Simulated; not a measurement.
# TeWSe (model structure): second-harmonic generation and kin

How strongly does TeWSe (model structure) double the frequency of light? The structure is a model built here, which may or may not match a known phase.

Calculated with an electronic-structure code; DFT, PBE, plane-wave PAW, default files, scalar-relativistic, independent-particle optical response without local fields.

## 1. The starting structure

The cell holds 3 atoms: 1 W, 1 Te and 1 Se. Its edges and angles: a = 3.429 Å, b = 3.429 Å, c = 30.708 Å, α = 90.0°, β = 90.0°, γ = 120.0°. The Te of the upper face replaced by Se in a single layer of Te2W. Vacuum lies along c. The height across the vacuum is the one that the program set for its solve, not the one typed.

## 2. Relaxation

The structure was built or cut out here, so it is relaxed before any spectrum is computed.

This step: DFT, PBE, plane-wave PAW, default files, scalar-relativistic, relaxation.

Contents of input.yaml:

```yaml
crystal:
  lattice:
    - [3.42890191, 0.0, 0.0]
    - [-1.71445096, 2.96951616, 0.0]
    - [0.0, 0.0, 19.58657358]
  atoms:
    - { symbol: W, position: [0.66666667, 0.33333333, 0.5] }
    - { symbol: Te, position: [0.0, 0.0, 0.41182941] }
    - { symbol: Se, position: [0.0, 0.0, 0.58817059] }
  periodic: [true, true, false]
kpoints:
  mp_grid: { grid: [8, 8, 1] }
scf:
  occupations: { method: fermi_dirac, width: 0.05 }
hamiltonian:
  xc: pbe
  pseudopotentials: { kind: paw }
output:
  forces: true
  stress: true
relax:
  f_tol: 0.02
  max_steps: 50
  cell: {}
```

The run is started by

```
$ dft run input.yaml --threads 4 --pin off --max-ram 8192MiB --backend cpu --events-out ev --progress --plain --runs-dir out
```

Numbers of over 12 decimals in the logs are rounded to 6 here.

The log of the run:

```text
[...]
cell:  # Å, volume = 314.2129 Å³
    - [3.437336, 2.8938520920458438e-9, 0]
    - [-1.718668, 2.976821, 0]
    - [0, 0, 30.707839]
  atoms:
    - { symbol: W, position: [0.666667, 0.333333, 0.321620] }
    - { symbol: Te, position: [2.0559685587593038e-17, -6.167905696957429e-17, 0.260640] }
    - { symbol: Se, position: [2.0559685587593038e-17, -6.167905696957429e-17, 0.374495] }
[key lines of the parts left out:]
SCF converged after 8 iterations
Free energy (F): -22834.706123 eV
Fermi energy:    -4.243200 eV
P = ½ c Tr σ = -0.0026 N/m
```

It took 18 s on 4 threads of Intel Xeon Platinum 8259CL at 2.50GHz (Skylake/Cascade Lake), shared host; peak memory 0.7 GiB; 67 s of CPU time.

With the open boundary the program solves in a cell lengthened to 30.7 Å along the normal; volumes below are of that cell.

The steps of the relaxation:

```tsv
step	energy less that of the first step (eV)	largest force component (eV/Å)	volume (Å³)
1	0.0000	3.3019	312.67
2	0.1135	3.4396	314.77
3	-0.1990	0.5620	315.23
4	-0.2113	0.1511	315.93
5	-0.2124	0.0513	313.76
6	-0.2125	0.0004	314.21
7*	-0.2125	0.0004	314.21
```

Relaxation steps marked * repeat the geometry before them on a plane-wave basis chosen anew for their cell, so energy and pressure can jump there. Relaxation step 2 was tried and not accepted.

Forces are held to the 6 operations that the run works with; a distortion that breaks them can't arise in this run.

```tsv
cell as run	before	after	change
a (Å)	3.429	3.437	+0.2 %
b (Å)	3.429	3.437	+0.2 %
```

The atoms that moved most (Å, along periodic axes as changes of fractional coordinates times the final cell, across vacuum about the mean position):

```tsv
atom	dx	dy	dz	length
W1	0.000	0.000	0.083	0.083
Te2	0.000	0.000	-0.063	0.063
Se3	0.000	0.000	-0.020	0.020
```

The relaxed structure:

```
W Te Se
1.0
     3.43734    0.00000    0.00000
    -1.71867    2.97682    0.00000
     0.00000    0.00000   30.70784
W Te Se
1 1 1
Direct
  0.66667 0.33333 0.32162
  0.00000 0.00000 0.26064
  0.00000 0.00000 0.37449
```

The relaxation ends with a largest force component of 3.8e-4 eV/Å.

## 3. Ground state and bands

First the ground state: is it a metal or has it a gap?

This step: DFT, PBE, plane-wave PAW, default files, scalar-relativistic, ground state.

Contents of input.yaml:

```yaml
crystal:
  lattice:
    - [3.4373363471, 2.9e-09, 0.0]
    - [-1.7186681761, 2.9768205965, 0.0]
    - [0.0, 0.0, 30.7078389945]
  atoms:
    - { symbol: W, position: [0.6666666667, 0.3333333333, 0.3216197213] }
    - { symbol: Te, position: [0.0, 0.0, 0.2606399228] }
    - { symbol: Se, position: [0.0, 0.0, 0.3744947656] }
  periodic: [true, true, false]
kpoints:
  mp_grid: { grid: [8, 8, 1] }
  band_path:
    path:
      - [0.0, 0.0, 0.0]
      - [0.5, 0.0, 0.0]
      - [0.33333333, 0.33333333, 0.0]
      - [0.0, 0.0, 0.0]
    npoints: 20
scf:
  occupations: { method: fermi_dirac, width: 0.05 }
  n_extra_bands: 7
hamiltonian:
  xc: pbe
  pseudopotentials: { kind: paw }
output:
  forces: true
  stress: true
  populations: true
  write_bands: true
  write_density: true
  write_potential: true
  elf: true
  volumetric_format: npy
```

The log of the run:

```text
[...]
Crystal: 3 atoms, lattice volume = 314.213 Å³
Basis set: ecut = 420 eV, 6091 PW (Γ), exchange–correlation on 48×48×432 points (8 copies of the dense FFT grid, shifted against one another)
Bands: 30, of which v1, the nominal top of the filled ones, is band 23 counted from 1 (22 counted from 0)
[...]
k-points: 10 of 64 (time reversal used)
[...]
SCF 1 converged in 8 iterations: F = -22834.706123 eV  dr2 = 5.47e-8
[...]
SCF converged after 8 iterations
Free energy (F): -22834.706123 eV
[...]
Fermi energy:    -4.243371 eV
[...]
```

Wall time 8.6 s (4 threads); peak memory 0.84 GiB; 32 s of CPU time.

Read-outs, printed or worked out from the files:

* free energy: -22834.7061 eV
* Fermi energy: -4.243 eV
* gap by band count: 1.651 eV
* electrons: 46
* symmetry operations: 6
* gap on the path: 1.350 eV
* least direct gap on the path: 1.350 eV

There is a gap, 1.35 eV on the path.

## 4. Spectrum

With the density converged, the vertical transitions are summed over the zone.

This step: DFT, PBE, plane-wave PAW, default files, scalar-relativistic, independent-particle optical response without local fields.

input.yaml, the sections that differ from step 3:

```yaml
kpoints:
  mp_grid: { grid: [8, 8, 1] }
scf:
  occupations: { method: fixed }
output:
  optics:
    e_range: [0, 15]
    de: 0.05
    sigma: 0.15
    nscf_kmesh: { grid: [21, 21, 1] }
    bands: { spectra_wanted_up_to: 15 }
# crystal, hamiltonian: as in step 3
```

The log of the run:

```text
[...]
Crystal: 3 atoms, lattice volume = 314.213 Å³
Basis set: ecut = 420 eV, 6091 PW (Γ)
Bands: 28, of which v1, the nominal top of the filled ones, is band 23 counted from 1 (22 counted from 0)
Symmetry: 6 space group operations
[...]
k-points: 10 of 64 (time reversal used)
[...]
SCF iter   1: F=—  HF=-22834.700951 eV  |F-HF|=—  |Δ(HF+E_count)|=         —  Δρ=2.26e-3  dr2=5.00e-2  ethr=1.77e-3  ⟨swp⟩=7.4  Hψ=1329  notcnv=0  defer=27
[...]
SCF iter  13: F=-22834.706124 eV  HF=-22834.706124 eV  |F-HF|=1.06e-10  |Δ(HF+E_count)|=  5.46e-11  Δρ=1.42e-8  dr2=7.00e-13  ethr=1.00e-12  ⟨swp⟩=19.1  Hψ=1785  notcnv=0
SCF 1 converged in 13 iterations: F = -22834.706124 eV  dr2 = 7.00e-13
[...]
NSCF: frozen V_eff on 48 k-points
[...]
output.optics: what the bands over the 84 summed would add to eps1, eps2 and the energy-loss function is held between a lower and an upper bound (7 Lanczos steps). eps1, eps2 and their loss function (loss_summed_bands) are given on every row as the summed bands alone make them. Along an axis, on a row where the two bounds hold the loss function to about 1 % of the greater of itself and 0.5 % of |1/eps|, its cell (loss_completed) is given, with the completed eps1 and eps2 that it is formed of (a cell that is left empty reads nan in the table and null in the record). The two bounds hold it so along every axis on all 301 rows up to 15.000 eV. [rest of the remark cut]
SCF converged after 13 iterations
Free energy (F): -22834.706124 eV
[...]
Internal energy: -22834.706124 eV  (E = F + TS)
E sigma→0 (E₀):  -22834.706124 eV
Fermi energy:    -5.043883 eV
[...]
--- Band table (eV; the first three rows and the last of 10) ---
  k-point 0: bands = [... 19 lower, -7.1231, -5.7833, -5.7833, -5.1170, -2.1060 (-2.1060°), -2.1060 (-2.1060°), -1.3543, -1.3543, ... 1 higher]
  k-point 1: bands = [... 19 lower, -7.0154, -6.0327, -6.0173, -5.1825, -2.5660, -2.2933, -2.0985, -1.4353, ... 1 higher]
  k-point 2: bands = [... 19 lower, -7.1076, -6.5216, -6.0521, -5.6729, -3.1959, -2.5766, -2.2503, -1.0912, ... 1 higher]
  k-point 9: bands = [... 19 lower, -8.2361, -8.0934, -6.9022, -5.0439, -3.3927, -2.4208, -1.9094, -0.6612, ... 1 higher]
  ° read free of the cell's end (the report's vacuum.weakly_bound_levels)
```

Wall time 86 s (4 threads); peak memory 1.7 GiB.

Numbers from this step:

```
static polarisability along x                         : 9.006 Å
onset (0.5 % absorbance, or the direct gap if higher) : 1.350 eV
strongest absorbance peak                             : 3.756 eV
peak absorbance                                       : 21.45 %
least direct gap on the mesh                          : 1.350 eV
bands summed                                          : 84
spectra valid up to                                   : 22.52 eV
program's estimate of the k-sum error in Im epsilon   : 0.96 %
electrons in the f-sum                                : 26.51
```

The absorbance of the free sheet, E ∥ x or y has structure finer than the step of the table below, so its rows give means over 0.5 eV, whole bins alone (the curve runs from 0 to 15 eV). Peaks (eV: height): 2.15: 13.9, 3.05: 20.6, 3.75: 21.4, 4.50: 19.5, 5.65: 18.7, 9.15: 14.4.

Table of absorbance of the free sheet, E ∥ x or y by photon energy; means over each step:

```tsv
photon energy (eV)	absorbance of the free sheet, E ∥ x or y (%)
0.5	0
1.0	0.0905
1.5	3.38
2.0	9.99
2.5	12.3
3.0	18.5
3.5	19.5
4.0	17.4
4.5	18.1
5.0	16.0
5.5	16.3
6.0	16.4
6.5	8.80
7.0	10.4
7.5	9.43
8.0	10.7
8.5	12.0
9.0	13.3
9.5	13.2
10.0	12.4
10.5	11.1
11.0	9.50
11.5	9.16
12.0	7.94
12.5	7.11
13.0	7.53
13.5	6.12
14.0	5.62
14.5	5.86
```

## 5. Second-order susceptibility

Perturbation theory gives the static χ(2) as a third derivative of the energy, with local fields and without empty bands; it vanishes with a centre of inversion.

This step: DFT, PBE, plane-wave PAW, default files, scalar-relativistic, static second-order response by perturbation theory.

input.yaml, as its differences from that of step 4:

```diff
@@ -17,8 +17,3 @@
   pseudopotentials: { kind: paw }
-output:
-  optics:
-    e_range: [0, 15]
-    de: 0.05
-    sigma: 0.15
-    nscf_kmesh: { grid: [21, 21, 1] }
-    bands: { spectra_wanted_up_to: 15 }
+dielectric:
+  raman: true
```

The log of the run:

```text
[...]
Crystal: 3 atoms, lattice volume = 314.213 Å³
Basis set: ecut = 420 eV, 6091 PW (Γ), exchange–correlation on 48×48×432 points (8 copies of the dense FFT grid, shifted against one another)
Bands: 28, of which v1, the nominal top of the filled ones, is band 23 counted from 1 (22 counted from 0)
[...]
k-points: 21 of 64 (irreducible under 2 space group operations, time reversal used)
[...]
SCF 1 converged in 11 iterations: F = -22834.706123 eV  dr2 = 2.31e-11
[...]
DFPT response loops at Γ: preconditioner auto → none (the input reference at scf.mixing.eps_inf says where Resta's filter doesn't serve); β = 0.50; Broyden in place of MSR1
[...]
Bands: 24, of which v1, the nominal top of the filled ones, is band 23 counted from 1 (22 counted from 0)
k-points: 171
[...]
SCF 1 converged in 7 iterations: F = -22834.693125 eV  dr2 = 4.07e-11
[...]
SCF converged after 11 iterations
Free energy (F): -22834.706123 eV
[...]
Fermi energy:    -5.043998 eV
[...]
ε∞ (high-frequency dielectric tensor):
[...]
α∞ (the layer's polarisability for a field applied outside it; Å, Gaussian; ε∞ is over the cell's 30.708 Å):
[...]
solved inside a basis spanned on kpoints, on 18×18×2 k-points transformed towards the longest dipole: ε∞ is read to err by 1.3e-2, Z* by 1.7e-2 e (field_mesh: kpoints solves on kpoints); Z* is corrected for what the basis lacks
[...]
```

The job ended after 19 min (4 threads; peak memory 3.5 GiB; 58 min of CPU time).

This step gave:

| Item | Value |
| --- | --- |
| largest chi(2) component at low energy | 4.090 nm pm/V |

Static second-order susceptibility; symmetry ties some of these components together, cell value times cell height. Chi2, by row:

```tsv
component	χ(2) (nm·pm/V)
xxy	4.09
xxz	1.74
yyy	-4.09
yyz	1.74
zzz	0.11
```

## 6. Outcome

```yaml
gap_on_the_path: 1.35 eV
least_direct_gap_on_the_path: 1.35 eV
static_polarisability_along_x: 9.01 Å
onset_0p5_absorbance_or_the_direct_gap_if_higher: 1.35 eV
strongest_absorbance_peak: 3.76 eV
peak_absorbance: 21.4 %
largest_chi_2_component_at_low_energy_second_order_susceptibility: 4.09 nm pm/V
```

What this shows: The largest component at low energy is 4.09 nm pm/V. In the base spectrum excitons and phonon-assisted transitions are missing, and so are local fields; PBE gaps are as a rule too small, which pulls the onset down and the polarisability up. In the base run ε includes the program's bounded estimate of what the bands above those summed add. Spin-orbit coupling is left out although heavy atoms are present. In the base run the cell is 30.7 Å high, and the in-plane polarisability is (ε − 1) times that height over 4π; a run in another cell uses its own height.

[Logs are printed without paths, hosts, clocks, repeated set-up lines and the standing remarks that a program may print on its own settings, such as how far it seeks lower states.]

[Hosts, paths, dates, database ids (printed as entryN), source tags and the programs' standing remarks are cut or masked in the printed files.]
